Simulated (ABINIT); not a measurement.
# GaAs (F-43m): a self-consistent loop beyond G0W0, cycle by cycle, part 2 of 3

How far does self-consistency move the gap of GaAs (F-43m)?

ABINIT 10.8.3; PBE and many-body steps on it, plane waves. Known limits of the many-body steps: not at the basis limit; mesh may overstate the screening; screening runs away on this mesh; no spin-orbit coupling; coarse k mesh.

So far. Step 5 (evGW0, cycle 1): Against G0W0 in ABINIT (4×4×4 mesh, 140 bands, screening to 163.3 eV, Godby-Needs plasmon pole), the gap moves by +0.154 eV. This first cycle still uses the starting levels; it takes the full correction, at all points of the mesh, and its linearised value is 1.126 eV. Step 6 (evGW0, cycle 2): Against the cycle before, the gap moves by −0.098 eV.

### Step 7. evGW0, cycle 3

Level of this step: evGW0 on PBE, plane waves, norm-conserving pseudopotentials (ABINIT).

run.abi reads:

```
acell 3*1.0 Angstrom
rprim 
  0.000000000000 2.826850000000 2.826850000000
  2.826850000000 0.000000000000 2.826850000000
  2.826850000000 2.826850000000 0.000000000000
ntypat 2
znucl 31 33
natom 2
typat 1 2
xred 
  0.000000000000 0.000000000000 0.000000000000
  0.250000000000 0.250000000000 0.250000000000
pp_dirpath "pseudos"
pseudos "Ga.upf, As.upf"
ecut 45
ngkpt 4 4 4
nshiftk 1
shiftk 0 0 0
kptopt 1
chksymbreak 0
istwfk *1
occopt 1
irdwfk 1
optdriver 4
nband 140
gwcalctyp 10
ecutsigx 45
symsigma 1
nkptgw 8
kptgw 
  0.0000000000 0.0000000000 0.0000000000
  0.2500000000 0.0000000000 0.0000000000
  0.5000000000 0.0000000000 0.0000000000
  0.2500000000 0.2500000000 0.0000000000
  0.5000000000 0.2500000000 0.0000000000
  -0.2500000000 0.2500000000 0.0000000000
  0.5000000000 0.5000000000 0.0000000000
  -0.2500000000 0.5000000000 0.2500000000
bdgw 
  20 26
  20 26
  20 26
  20 26
  20 26
  20 26
  20 26
  20 26
ecuteps 6
irdscr 1
ppmodel 1
irdqps 1
indata_prefix "in"
outdata_prefix "out"
tmpdata_prefix "tmp"
```

The run is started by

```bash
OMP_NUM_THREADS=1 mpirun -n 8 abinit run.abi > log
```

The log of the run:

```text
.Version 10.8.3 of ABINIT. v10.8.2 released Aug 2026.

 Symmetries : space group F-4 3 m (#216); Bravais cF (face-center cubic)
[... echo of the input left out ...]
== DATASET  1 ==================================================================
-   mpi_nproc: 8, omp_nthreads: 1 (-1 if OMP is not activated)

--- !DatasetInfo
iteration_state: {dtset: 1, }
dimensions: {natom: 2, nkpt: 8, mband: 140, nsppol: 1, nspinor: 1, nspden: 1, mpw: 4477, }
cutoff_energies: {ecut:  45.0, pawecutdg:  -1.0, }
[...]
.  kptgw no:  3; Maximum DeltaE = (   0.000   0.000) for band index:  1
[...]
.  kptgw no:  7; Maximum DeltaE = (  -0.004  -0.000) for band index:  1
.  kptgw no:  8; Maximum DeltaE = (   0.008  -0.000) for band index:  5

== END DATASET(S) ==============================================================
================================================================================

 -outvars: echo values of variables after computation  --------
           etotal      0.0000000000E+00
            nband         140
             nkpt           8
          spgroup         216
 [... the other variables as echoed above ...]

 Calculation completed.
```

Elapsed: 80 s, on 8 MPI ranks of Arm Neoverse N1, shared host; peak memory 1.9 GiB.

This step gave:

- quasiparticle gap on the mesh: 1.194 eV
- gap of the density functional on the mesh: 0.5078 eV
- k of the valence top: 0, 0, 0
- k of the conduction bottom: 0, 0, 0
- least direct quasiparticle gap on the computed points: 1.194 eV

Against the cycle before, the gap moves by +0.012 eV.

### Step 8. evGW0, cycle 4

run.abi is that of step 7.

The log of the run:

```text
.Version 10.8.3 of ABINIT. v10.8.2 released Aug 2026.

 Symmetries : space group F-4 3 m (#216); Bravais cF (face-center cubic)
[... echo of the input left out ...]
== DATASET  1 ==================================================================
-   mpi_nproc: 8, omp_nthreads: 1 (-1 if OMP is not activated)

--- !DatasetInfo
iteration_state: {dtset: 1, }
dimensions: {natom: 2, nkpt: 8, mband: 140, nsppol: 1, nspinor: 1, nspden: 1, mpw: 4477, }
cutoff_energies: {ecut:  45.0, pawecutdg:  -1.0, }
[...]
.  kptgw no:  3; Maximum DeltaE = (   0.000   0.000) for band index:  1
[...]
.  kptgw no:  7; Maximum DeltaE = (   0.001  -0.000) for band index:  1
.  kptgw no:  8; Maximum DeltaE = (   0.001   0.000) for band index:  1

== END DATASET(S) ==============================================================
================================================================================

 -outvars: echo values of variables after computation  --------
           etotal      0.0000000000E+00
            nband         140
             nkpt           8
          spgroup         216
 [... the other variables as echoed above ...]

 Calculation completed.
```

The job ended after 81 s (8 MPI ranks; peak memory 2 GiB).

Numbers from this step:

| Item | Value |
| --- | --- |
| quasiparticle gap on the mesh | 1.193 eV |
| gap of the density functional on the mesh | 0.5078 eV |
| k of the valence top | 0, 0, 0 |
| k of the conduction bottom | 0, 0, 0 |
| least direct quasiparticle gap on the computed points | 1.193 eV |

Against the cycle before, the gap moves by −0.001 eV.

### Step 9. Screening, 4×4×4 mesh, 140 bands, screening to 163.3 eV

This step: RPA screening on PBE, plane waves, norm-conserving pseudopotentials.

run.abi reads:

```
acell 3*1.0 Angstrom
rprim 
  0.000000000000 2.826850000000 2.826850000000
  2.826850000000 0.000000000000 2.826850000000
  2.826850000000 2.826850000000 0.000000000000
ntypat 2
znucl 31 33
natom 2
typat 1 2
xred 
  0.000000000000 0.000000000000 0.000000000000
  0.250000000000 0.250000000000 0.250000000000
pp_dirpath "pseudos"
pseudos "Ga.upf, As.upf"
ecut 45
ngkpt 4 4 4
nshiftk 1
shiftk 0 0 0
kptopt 1
chksymbreak 0
istwfk *1
occopt 1
irdwfk 1
optdriver 3
nband 140
ecuteps 6
inclvkb 2
awtr 1
symchi 1
gwcalctyp 10
mbpt_sciss 0.663 eV
nqptdm 1
qptdm 
  0 0 0
indata_prefix "in"
outdata_prefix "out"
tmpdata_prefix "tmp"
```

The log of the run:

```text
.Version 10.8.3 of ABINIT. v10.8.2 released Aug 2026.

 Symmetries : space group F-4 3 m (#216); Bravais cF (face-center cubic)
[... echo of the input left out ...]
== DATASET  1 ==================================================================
-   mpi_nproc: 8, omp_nthreads: 1 (-1 if OMP is not activated)

--- !DatasetInfo
iteration_state: {dtset: 1, }
dimensions: {natom: 2, nkpt: 8, mband: 140, nsppol: 1, nspinor: 1, nspden: 1, mpw: 4477, }
cutoff_energies: {ecut:  45.0, pawecutdg:  -1.0, }
electrons: {nelect:   4.40000000E+01, charge:   0.00000000E+00, occopt:   1.00000000E+00, tsmear:   1.00000000E-02, }

 SCREENING: Calculation of the susceptibility and dielectric matrices

 Based on a program developped by R.W. Godby, V. Olevano, G. Onida, and L. Reining.
 Incorporated in ABINIT by V. Olevano, G.-M. Rignanese, and M. Torrent.
.Using double precision arithmetic ; gwpc =  8

[... cell and pseudopotentials left out ...]
--------------------------------------------------------------------------------

 ==== K-mesh for the wavefunctions ====
 Number of points in the irreducible wedge :     8
[... list of points left out ...]
 Together with 24 symmetry operations and time-reversal symmetry
 yields    64 points in the full Brillouin Zone.

 ==== Q-mesh for the screening function ====
 Number of points in the irreducible wedge :     8
[... list of points left out ...]
 Together with 24 symmetry operations and time-reversal symmetry
 yields    64 points in the full Brillouin Zone.

 setmesh: FFT mesh size selected  =    32x   32x   32
          total number of points  =        32768

 vcoul_init : cutoff-mode = AUXILIARY_FUNCTION
 q-points for optical limit:   1
     1)      0.000010    0.000020    0.000030

 Dielectric matrix will be calculated only for some
 selected q points provided by the user through the input variables
 nqptdm and qptdm

- screening: taking advantage of time-reversal symmetry
- Maximum band index for partially occupied states nbvw = 22
- Remaining bands to be divided among processors   nbcw = 118
- Number of bands treated by each node ~14

 rdqps: reading QP wavefunctions of the previous step
        looking for file in_QPS
 file not found, 1st iteration initialized with KS eigenelements

 screening : performing a first self-consistency
 update of the energies in W by a scissor operator
 applying a scissor operator of [eV] :   0.663

 Number of electrons calculated from density =   44.0000; Expected =   44.0000
 average of density, n =  0.144317
 r_s =    1.1827
 omega_plasma =   36.6450 [eV]

 calculating chi0 at frequencies [eV] :
  1    0.000000E+00    0.000000E+00
  2    0.000000E+00    3.664498E+01

--------------------------------------------------------------------------------
  q-point number  1        q = ( 0.000000, 0.000000, 0.000000) [r.l.u.]
--------------------------------------------------------------------------------
[... chi0 elements left out ...]
 For q-point:  0.000010 0.000020 0.000030
  dielectric constant =  71.4486
  dielectric constant without local fields =  74.3749

  Average fulfillment of the sum rule on Im[epsilon] for q-point    1 :     40.42  [%]
[... wings left out ...]
== END DATASET(S) ==============================================================
================================================================================

 -outvars: echo values of variables after computation  --------
           etotal      0.0000000000E+00
            nband         140
             nkpt           8
          spgroup         216
 [... the other variables as echoed above ...]

 Calculation completed.
```

It took 13 s on 8 MPI ranks; peak memory 2 GiB.

Numbers from this step:

```yaml
eps_infinity_with_local_fields_on_this_mesh_along_the_program_s_q_direction: 71.45
the_same_without_local_fields: 74.37
plasma_frequency: 36.65 eV
plane_waves_in_the_screening_matrix: 181
```

This screening uses the functional's bands under a rigid shift, the mean opening of the cycle before.

### Step 10. Screening, 4×4×4 mesh, 140 bands, screening to 163.3 eV

This step: RPA screening on PBE from quasiparticle energies, plane waves, norm-conserving pseudopotentials.

run.abi: that of step 9 with these lines changed.

```diff
@@ -29,7 +29,13 @@
 symchi 1
+irdqps 1
 gwcalctyp 10
-mbpt_sciss 0.663 eV
-nqptdm 1
+nqptdm 7
 qptdm 
-  0 0 0
+  0.2500000000 0.0000000000 0.0000000000
+  0.5000000000 0.0000000000 0.0000000000
+  0.2500000000 0.2500000000 0.0000000000
+  0.5000000000 0.2500000000 0.0000000000
+  -0.2500000000 0.2500000000 0.0000000000
+  0.5000000000 0.5000000000 0.0000000000
+  -0.2500000000 0.5000000000 0.2500000000
 indata_prefix "in"
```

mrgscr.stdin reads:

```
2
merged
q0_SCR
out_SCR
1
```

The run is started by

```bash
OMP_NUM_THREADS=1 mpirun -n 8 abinit run.abi > log; mrgscr < mrgscr.stdin
```

The log of the run:

```text
.Version 10.8.3 of ABINIT. v10.8.2 released Aug 2026.

 Symmetries : space group F-4 3 m (#216); Bravais cF (face-center cubic)
[... echo of the input left out ...]
== DATASET  1 ==================================================================
-   mpi_nproc: 8, omp_nthreads: 1 (-1 if OMP is not activated)

--- !DatasetInfo
iteration_state: {dtset: 1, }
dimensions: {natom: 2, nkpt: 8, mband: 140, nsppol: 1, nspinor: 1, nspden: 1, mpw: 4477, }
cutoff_energies: {ecut:  45.0, pawecutdg:  -1.0, }
[...]
q-point number  1        q = ( 0.250000, 0.000000, 0.000000) [r.l.u.]
--------------------------------------------------------------------------------
[... chi0 elements left out ...]
  Average fulfillment of the sum rule on Im[epsilon] for q-point    2 :     47.49  [%]

--------------------------------------------------------------------------------
  q-point number  2        q = ( 0.500000, 0.000000, 0.000000) [r.l.u.]
--------------------------------------------------------------------------------
[... chi0 elements left out ...]
  Average fulfillment of the sum rule on Im[epsilon] for q-point    3 :     44.21  [%]

 [... 5 further q-points ...]
```

Run time: 60 s. Hardware: 8 MPI ranks; peak memory 1.9 GiB; 8 min of CPU time.

Numbers from this step:

```yaml
plasma_frequency: 36.65 eV
plane_waves_in_the_screening_matrix: 181
```

This screening reads the quasiparticle levels of the cycle before.

### Step 11. evGW, cycle 1

This step: evGW on PBE, plane waves, norm-conserving pseudopotentials.

run.abi: that of step 10 with these lines changed.

```diff
@@ -23,12 +23,10 @@
 irdwfk 1
-optdriver 3
+optdriver 4
 nband 140
-ecuteps 6
-inclvkb 2
-awtr 1
-symchi 1
-irdqps 1
 gwcalctyp 10
-nqptdm 7
-qptdm 
+ecutsigx 45
+symsigma 1
+nkptgw 8
+kptgw 
+  0.0000000000 0.0000000000 0.0000000000
   0.2500000000 0.0000000000 0.0000000000
@@ -40,2 +38,15 @@
   -0.2500000000 0.5000000000 0.2500000000
+bdgw 
+  20 26
+  20 26
+  20 26
+  20 26
+  20 26
+  20 26
+  20 26
+  20 26
+ecuteps 6
+irdscr 1
+ppmodel 1
+irdqps 1
 indata_prefix "in"
```

The run is started by

```bash
OMP_NUM_THREADS=1 mpirun -n 8 abinit run.abi > log
```

The log of the run:

```text
.Version 10.8.3 of ABINIT. v10.8.2 released Aug 2026.

 Symmetries : space group F-4 3 m (#216); Bravais cF (face-center cubic)
[... echo of the input left out ...]
== DATASET  1 ==================================================================
-   mpi_nproc: 8, omp_nthreads: 1 (-1 if OMP is not activated)

--- !DatasetInfo
iteration_state: {dtset: 1, }
dimensions: {natom: 2, nkpt: 8, mband: 140, nsppol: 1, nspinor: 1, nspden: 1, mpw: 4477, }
cutoff_energies: {ecut:  45.0, pawecutdg:  -1.0, }
[...]
.  kptgw no:  3; Maximum DeltaE = (   0.000   0.000) for band index:  1
[...]
.  kptgw no:  7; Maximum DeltaE = (  -0.065   0.001) for band index:  6
.  kptgw no:  8; Maximum DeltaE = (  -0.029   0.000) for band index:  1

== END DATASET(S) ==============================================================
================================================================================

 -outvars: echo values of variables after computation  --------
           etotal      0.0000000000E+00
            nband         140
             nkpt           8
          spgroup         216
 [... the other variables as echoed above ...]

 Calculation completed.
```

Run time: 80 s. Hardware: 8 MPI ranks; peak memory 2 GiB.

Numbers from this step:

* quasiparticle gap on the mesh: 1.253 eV
* gap of the density functional on the mesh: 0.5078 eV
* k of the valence top: 0, 0, 0
* k of the conduction bottom: 0, 0, 0
* least direct quasiparticle gap on the computed points: 1.253 eV

Against G0W0 in ABINIT (4×4×4 mesh, 140 bands, screening to 163.3 eV, Godby-Needs plasmon pole), the gap moves by +0.127 eV.

### Step 12. Screening, 4×4×4 mesh, 140 bands, screening to 163.3 eV

This step: RPA screening on PBE, plane waves, norm-conserving pseudopotentials.

run.abi reads:

```
acell 3*1.0 Angstrom
rprim 
  0.000000000000 2.826850000000 2.826850000000
  2.826850000000 0.000000000000 2.826850000000
  2.826850000000 2.826850000000 0.000000000000
ntypat 2
znucl 31 33
natom 2
typat 1 2
xred 
  0.000000000000 0.000000000000 0.000000000000
  0.250000000000 0.250000000000 0.250000000000
pp_dirpath "pseudos"
pseudos "Ga.upf, As.upf"
ecut 45
ngkpt 4 4 4
nshiftk 1
shiftk 0 0 0
kptopt 1
chksymbreak 0
istwfk *1
occopt 1
irdwfk 1
optdriver 3
nband 140
ecuteps 6
inclvkb 2
awtr 1
symchi 1
gwcalctyp 10
mbpt_sciss 0.749 eV
nqptdm 1
qptdm 
  0 0 0
indata_prefix "in"
outdata_prefix "out"
tmpdata_prefix "tmp"
```

The log of the run:

```text
.Version 10.8.3 of ABINIT. v10.8.2 released Aug 2026.

 Symmetries : space group F-4 3 m (#216); Bravais cF (face-center cubic)
[... echo of the input left out ...]
== DATASET  1 ==================================================================
-   mpi_nproc: 8, omp_nthreads: 1 (-1 if OMP is not activated)

--- !DatasetInfo
iteration_state: {dtset: 1, }
dimensions: {natom: 2, nkpt: 8, mband: 140, nsppol: 1, nspinor: 1, nspden: 1, mpw: 4477, }
cutoff_energies: {ecut:  45.0, pawecutdg:  -1.0, }
[...]
[... chi0 elements left out ...]
 For q-point:  0.000010 0.000020 0.000030
  dielectric constant =  67.5196
  dielectric constant without local fields =  70.2129

  Average fulfillment of the sum rule on Im[epsilon] for q-point    1 :     40.49  [%]
[... wings left out ...]
== END DATASET(S) ==============================================================
================================================================================

 -outvars: echo values of variables after computation  --------
           etotal      0.0000000000E+00
            nband         140
             nkpt           8
          spgroup         216
 [... the other variables as echoed above ...]

 Calculation completed.
```

Wall time 13 s (8 MPI ranks); peak memory 2 GiB.

Numbers from this step:

| Item | Value |
| --- | --- |
| ε∞ with local fields, on this mesh, along the program's q direction | 67.52 |
| the same without local fields | 70.21 |
| plasma frequency | 36.65 eV |
| plane waves in the screening matrix | 181 |

This screening uses the functional's bands under a rigid shift, the mean opening of the cycle before.

(Continued in part 3 of 3.)

[Paths, hosts, dates, memory and timing lines, banners, echoed tables and standing remarks are left out of the program output.]

[Logs are printed without paths, hosts, clocks, repeated set-up lines and the standing remarks that a program may print on its own settings, such as how far it seeks lower states.]

[Runs of the session that timed out or met a known fault of the program may be left out.]

[Hosts, paths, dates, database ids (printed as entryN), source tags and the programs' standing remarks are cut or masked in the printed files.]

[G0W0 gaps are taken among the corrected bands and points alone; a level outside them can change the order at an edge.]

[Where the unnamed code stands beside ABINIT at settings called matched, ABINIT's density can come from a denser mesh and the files from another edition; pairs whose starting gaps differed by over 0.03 eV were left out, so agreement reads better than it is.]
